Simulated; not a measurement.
In doubt: masses and optical values from hybrid runs of this build are listed as unsure (in some of the runs), which bears on the screening that GW takes from such a start.

Two G0W0 runs on Cs2SnBr6 (Fm-3m).

It takes space group Fm-3m (No. 225, cubic). Conventional cell: a = 10.986 Å, b = 10.986 Å, c = 10.986 Å, α = 90.00°, β = 90.00°, γ = 90.00°. Nearest to Cs lie 12 Br at 3.89 Å. Nearest to Sn lie 6 Br at 2.63 Å. Nearest to Br lie 1 Sn at 2.63 Å and 4 Cs at 3.89 Å. Farther neighbours and most contacts between anions are not listed.

```xyz
9
Lattice="0.0000 5.4931 5.4931 5.4931 0.0000 5.4931 5.4931 5.4931 0.0000" Properties=species:S:1:pos:R:3 pbc="T T T"
Cs    8.2397    8.2397    8.2397
Cs    2.7466    2.7466    2.7466
Sn    0.0000    0.0000    0.0000
Br    5.4931    5.4931    2.6296
Br    5.4931    5.4931    8.3567
Br    2.6296    5.4931    5.4931
Br    5.4931    2.6296    5.4931
Br    8.3567    5.4931    5.4931
Br    5.4931    8.3567    5.4931
```

The cell and positions are those that the Materials Project relaxed with its own functionals (PBE, PBE+U or r2SCAN), kept fixed. Spin-orbit coupling is left out unless a run names it. PAW set soft_2, made with PBE.

The first (start LDA, 2×2×2 mesh, 989 empty bands, screening to 120 eV; 1 × NVIDIA H100 80GB HBM3 (shared by 6 runs) with 3 threads of AMD EPYC 7R13 (Zen 3), shared host) gave, on its mesh: starting gap 1.23 eV, G0W0 gap 3.13 eV, RPA ε∞ (mean) 3.84, 11 s.

**Question.** The second changes start from LDA to HSE06. What does it give?

It gave: starting gap 2.51 eV, G0W0 gap 3.95 eV, RPA ε∞ (mean) 2.89, 68 s. The G0W0 gap moves by +0.82 eV, +1.28 eV from the start and −0.46 eV from the correction. Σc changes by −0.41 eV at the valence top and +0.14 eV at the conduction bottom, and Σx − Vxc between them by −1.00 eV.

Limits: not at the basis limit; no spin-orbit coupling; coarse k mesh.

[Paths, hosts, dates, memory and timing lines, banners, echoed tables and standing remarks are left out of the program output.]

[Logs are printed without paths, hosts, clocks, repeated set-up lines and the standing remarks that a program may print on its own settings, such as how far it seeks lower states.]

[Runs of the session that timed out or met a known fault of the program may be left out.]

[Cells called generated may have been cut or substituted from an entry of the Crystallography Open Database or the Materials Project.]

[Hosts, paths, dates, database ids (printed as entryN), source tags and the programs' standing remarks are cut or masked in the printed files.]
